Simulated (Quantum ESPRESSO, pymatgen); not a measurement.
# How much do settings move the PBE cell of PbO2 (Plattnerite)?

A determination of PbO2 (Plattnerite) (doi:10.1107/S0567740880008813, 1980; from the Crystallography Open Database) has the symmetry P4_2/mnm by its coordinates and, in the standard setting, a = 4.9578 Å, c = 3.3878 Å; the temperature isn't stated. Of 2 other database entries left by a screen for date, conditions and known doubts (one for each paper, copies merged, outliers from papers on other subjects dropped), 2 agree within 0.3 % on the edges; their volumes differ by -0.1 to 0.0 %. The database also has entries of this formula in Pnma, Fm-3m and Pbcn, which weren't examined. The calculations give a static lattice, without the thermal and zero-point expansion that the measured cell holds, so a cell somewhat smaller than measured can be the better one. Before PBE is judged against this, how far do numerical settings move its result?

Main program and level: Quantum ESPRESSO 7.5; plane-wave DFT, scalar-relativistic, without spin-orbit coupling; levels PBE, program as each step says.

This is a report of a sequence of runs, with most program output left out.

## 1. Set-up

Symmetry: P4_2/mnm, No. 136, tetragonal system. Conventional cell: a = 4.958 Å, b = 4.958 Å, c = 3.388 Å, α = 90.00°, β = 90.00°, γ = 90.00°. Nearest to Pb lie 6 O at 2.15 to 2.17 Å. Nearest to O lie 3 Pb at 2.15 to 2.17 Å. Farther neighbours and most contacts between anions are not listed.

## 2. PBE, the base run (Quantum ESPRESSO, GBRV 1.5 ultrasoft)

The work starts with PBE at the base settings of this series. The cutoff is 544 eV.

The input, pw.in:

```
&control
  calculation = 'vc-relax'
  pseudo_dir = './'
  outdir = './tmp'
  disk_io = 'none'
  tstress = .true.
  tprnfor = .true.
  forc_conv_thr = 3.89e-04
  etot_conv_thr = 1.0e-4
  nstep = 60
/
&system
  ibrav = 0
  nat = 6
  ntyp = 2
  ecutwfc = 40
  ecutrho = 240
  occupations = 'smearing'
  smearing = 'fd'
  degauss = 0.00367
/
&electrons
  conv_thr = 3.0e-08
  mixing_beta = 0.4
  electron_maxstep = 120
/
&ions
/
&cell
  press_conv_thr = 0.15
/
ATOMIC_SPECIES
  Pb 207.200 pb_pbe_v1.uspp.F.UPF
  O 15.999 o_pbe_v1.2.uspp.F.UPF
CELL_PARAMETERS angstrom
  4.95770000 0.00000000 0.00000000
  0.00000000 4.95770000 0.00000000
  0.00000000 0.00000000 3.38790000
ATOMIC_POSITIONS crystal
  Pb 0.00000000 0.00000000 0.00000000
  Pb 0.50000000 0.50000000 0.50000000
  O 0.30720000 0.30720000 0.00000000
  O 0.19280000 0.80720000 0.50000000
  O 0.69280000 0.69280000 0.00000000
  O 0.80720000 0.19280000 0.50000000
K_POINTS automatic
  6 6 8 0 0 0
```

Run with:

```console
OMP_NUM_THREADS=1 mpirun -n 4 pw.x -nk 4 -in pw.in > pw.x.log
```

Wall time 3 min (4 MPI ranks of Arm Neoverse V1, shared host); peak memory 0.44 GiB.

Step by step:

| step | energy less that of the first step (eV) | largest force (eV/Å) | volume (Å³) |
| --- | --- | --- | --- |
| 1 | 0.0000 | 0.0566 | 83.27 |
| 2 | -0.1164 | 0.0546 | 86.91 |
| 3 | -0.1252 | 0.0588 | 88.12 |
| 4 | -0.1262 | 0.0419 | 88.37 |
| 5 | -0.1272 | 0.0056 | 88.58 |
| 6 | -0.1276 | 0.0138 | 88.57 |
| 7 | -0.1276 | 0.0148 | 88.52 |
| 8 | -0.1277 | 0.0090 | 88.50 |
| 9 | -0.1277 | 0.0027 | 88.50 |
| 10 | -0.1277 | 0.0003 | 88.51 |
| 11 | -0.1313 | 0.0003 | 88.51 |

| conventional cell, symmetrised | before | after | change |
| --- | --- | --- | --- |
| a (Å) | 4.958 | 5.074 | +2.3 % |
| b (Å) | 4.958 | 5.074 | +2.3 % |
| c (Å) | 3.388 | 3.438 | +1.5 % |
| volume (Å³/atom) | 13.88 | 14.75 | +6.3 % |

The relaxed structure:

```xyz
6
Lattice="5.0739 0.0000 0.0000 0.0000 5.0739 0.0000 0.0000 0.0000 3.4380" Properties=species:S:1:pos:R:3 pbc="T T T"
Pb    0.0000    0.0000    0.0000
Pb    2.5370    2.5370    1.7190
O     1.5624    1.5624    0.0000
O     0.9746    4.0993    1.7190
O     3.5116    3.5116    0.0000
O     4.0993    0.9746    1.7190
```

Quantum ESPRESSO ends a cell relaxation with one calculation on a basis chosen anew, whose energy isn't comparable with those of the walk. The program keeps the symmetry of the start, so no distortion to lower symmetry was tested.

Conventional cell: a = 5.0739 Å (+2.34 %), c = 3.4380 Å (+1.48 %); volume 14.752 Å³ an atom.

PBE: volume error +6.3 %.

## 3. PBE, cutoff 735 eV

This run takes the base input with another plane-wave cutoff, for wavefunctions and density alike. Stress converges more slowly with the basis than energy does, so cells feel a low cutoff first.

Edit pw.in of step 2 so:

```diff
@@ -15,4 +15,4 @@
   ntyp = 2
-  ecutwfc = 40
-  ecutrho = 240
+  ecutwfc = 54
+  ecutrho = 324
   occupations = 'smearing'
```

Elapsed: 4.5 min, on 4 MPI ranks; peak memory 0.6 GiB.

Conventional cell: a = 5.0736 Å (+2.34 %), c = 3.4369 Å (+1.45 %); volume 14.745 Å³ an atom.

PBE, cutoff 735 eV: volume error +6.2 %, against +6.3 % for PBE; the edges move by 0.03 % at most.

## 4. PBE, k-mesh 4×4×6

This run takes the base input with another k-mesh, to see whether the cell has converged in Brillouin-zone sampling.

Edit pw.in of step 3 so:

```diff
@@ -15,4 +15,4 @@
   ntyp = 2
-  ecutwfc = 54
-  ecutrho = 324
+  ecutwfc = 40
+  ecutrho = 240
   occupations = 'smearing'
@@ -46,2 +46,2 @@
 K_POINTS automatic
-  6 6 8 0 0 0
+  4 4 6 0 0 0
```

Run time: 86 s. Hardware: 4 MPI ranks; peak memory 0.41 GiB.

Conventional cell: a = 5.0716 Å (+2.30 %), c = 3.4380 Å (+1.48 %); volume 14.739 Å³ an atom.

PBE, k-mesh 4×4×6: volume error +6.2 %, against +6.3 % for PBE; the edges move by 0.05 % at most.

## 5. PBE, cutoff 408 eV

Edit pw.in of step 4 so:

```diff
@@ -15,4 +15,4 @@
   ntyp = 2
-  ecutwfc = 40
-  ecutrho = 240
+  ecutwfc = 30
+  ecutrho = 180
   occupations = 'smearing'
@@ -46,2 +46,2 @@
 K_POINTS automatic
-  4 4 6 0 0 0
+  6 6 8 0 0 0
```

Run time: 71 s. Hardware: 4 MPI ranks; peak memory 0.34 GiB.

Conventional cell: a = 4.9447 Å (-0.27 %), c = 3.4188 Å (+0.91 %); volume 13.931 Å³ an atom.

PBE, cutoff 408 eV: volume error +0.4 %, against +6.3 % for PBE; the edges move by 2.55 % at most.

## 6. PBE, k-mesh 8×8×10

Edit pw.in of step 5 so:

```diff
@@ -15,4 +15,4 @@
   ntyp = 2
-  ecutwfc = 30
-  ecutrho = 180
+  ecutwfc = 40
+  ecutrho = 240
   occupations = 'smearing'
@@ -46,2 +46,2 @@
 K_POINTS automatic
-  6 6 8 0 0 0
+  8 8 10 0 0 0
```

It took 5.1 min on 4 MPI ranks; peak memory 0.48 GiB; 21 min of CPU time.

Conventional cell: a = 5.0729 Å (+2.32 %), c = 3.4396 Å (+1.53 %); volume 14.753 Å³ an atom.

PBE, k-mesh 8×8×10: volume error +6.3 %, against +6.3 % for PBE; the edges move by 0.05 % at most.

## 7. Side by side

| run | Δa (%) | Δc (%) | c/a | ΔV (%) | largest atom shift from the start (Å) | wall time |
| --- | --- | --- | --- | --- | --- | --- |
| PBE | +2.34 | +1.48 | 0.6776 | +6.3 | 0.005 | 3 min |
| PBE, cutoff 735 eV | +2.34 | +1.45 | 0.6774 | +6.2 | 0.005 | 4.5 min |
| PBE, k-mesh 4×4×6 | +2.30 | +1.48 | 0.6779 | +6.2 | 0.005 | 86 s |
| PBE, cutoff 408 eV | -0.27 | +0.91 | 0.6914 | +0.4 | 0.002 | 71 s |
| PBE, k-mesh 8×8×10 | +2.32 | +1.53 | 0.6780 | +6.3 | 0.005 | 5.1 min |

The measured c/a is 0.6833. Shifts are changes of fractional coordinates times the final cell. Quantum ESPRESSO times are on 4 MPI ranks of Arm Neoverse V1, shared host.

## 8. Outcome

```json
{
  "measured volume": "13.879 Å³ an atom",
  "PBE, base settings": "14.752 Å³ an atom (+6.3 %)",
  "range over the runs of the table": "+0.4 to +6.3 %"
}
```

In words: Among the runs of the table, settings move the PBE volume by 5.9 points at most (PBE, cutoff 408 eV) and single edges by 2.61 %, against a volume error of +6.3 % in the base run. A denser mesh and a higher cutoff move no edge by more than 0.05 %. Thermal and zero-point motion add to the measured volume, from a few tenths of a percent in stiff or open networks to a few percent in soft salts, soft metals and crystals of the lightest elements. A static lattice lacks it, so the fair target lies below the measured volume, by an amount that wasn't calculated. No run shown here has spin-orbit coupling, which can matter for elements this heavy. The series held 10 more runs that this account leaves out, of which 2 used unsound settings on purpose. Their results may lie outside the ranges given here.

[Logs are printed without paths, hosts, clocks, repeated set-up lines and the standing remarks that a program may print on its own settings, such as how far it seeks lower states.]

[Hosts, paths, dates, database ids (printed as entryN), source tags and the programs' standing remarks are cut or masked in the printed files.]

[Quantum ESPRESSO's closing line is left out.]
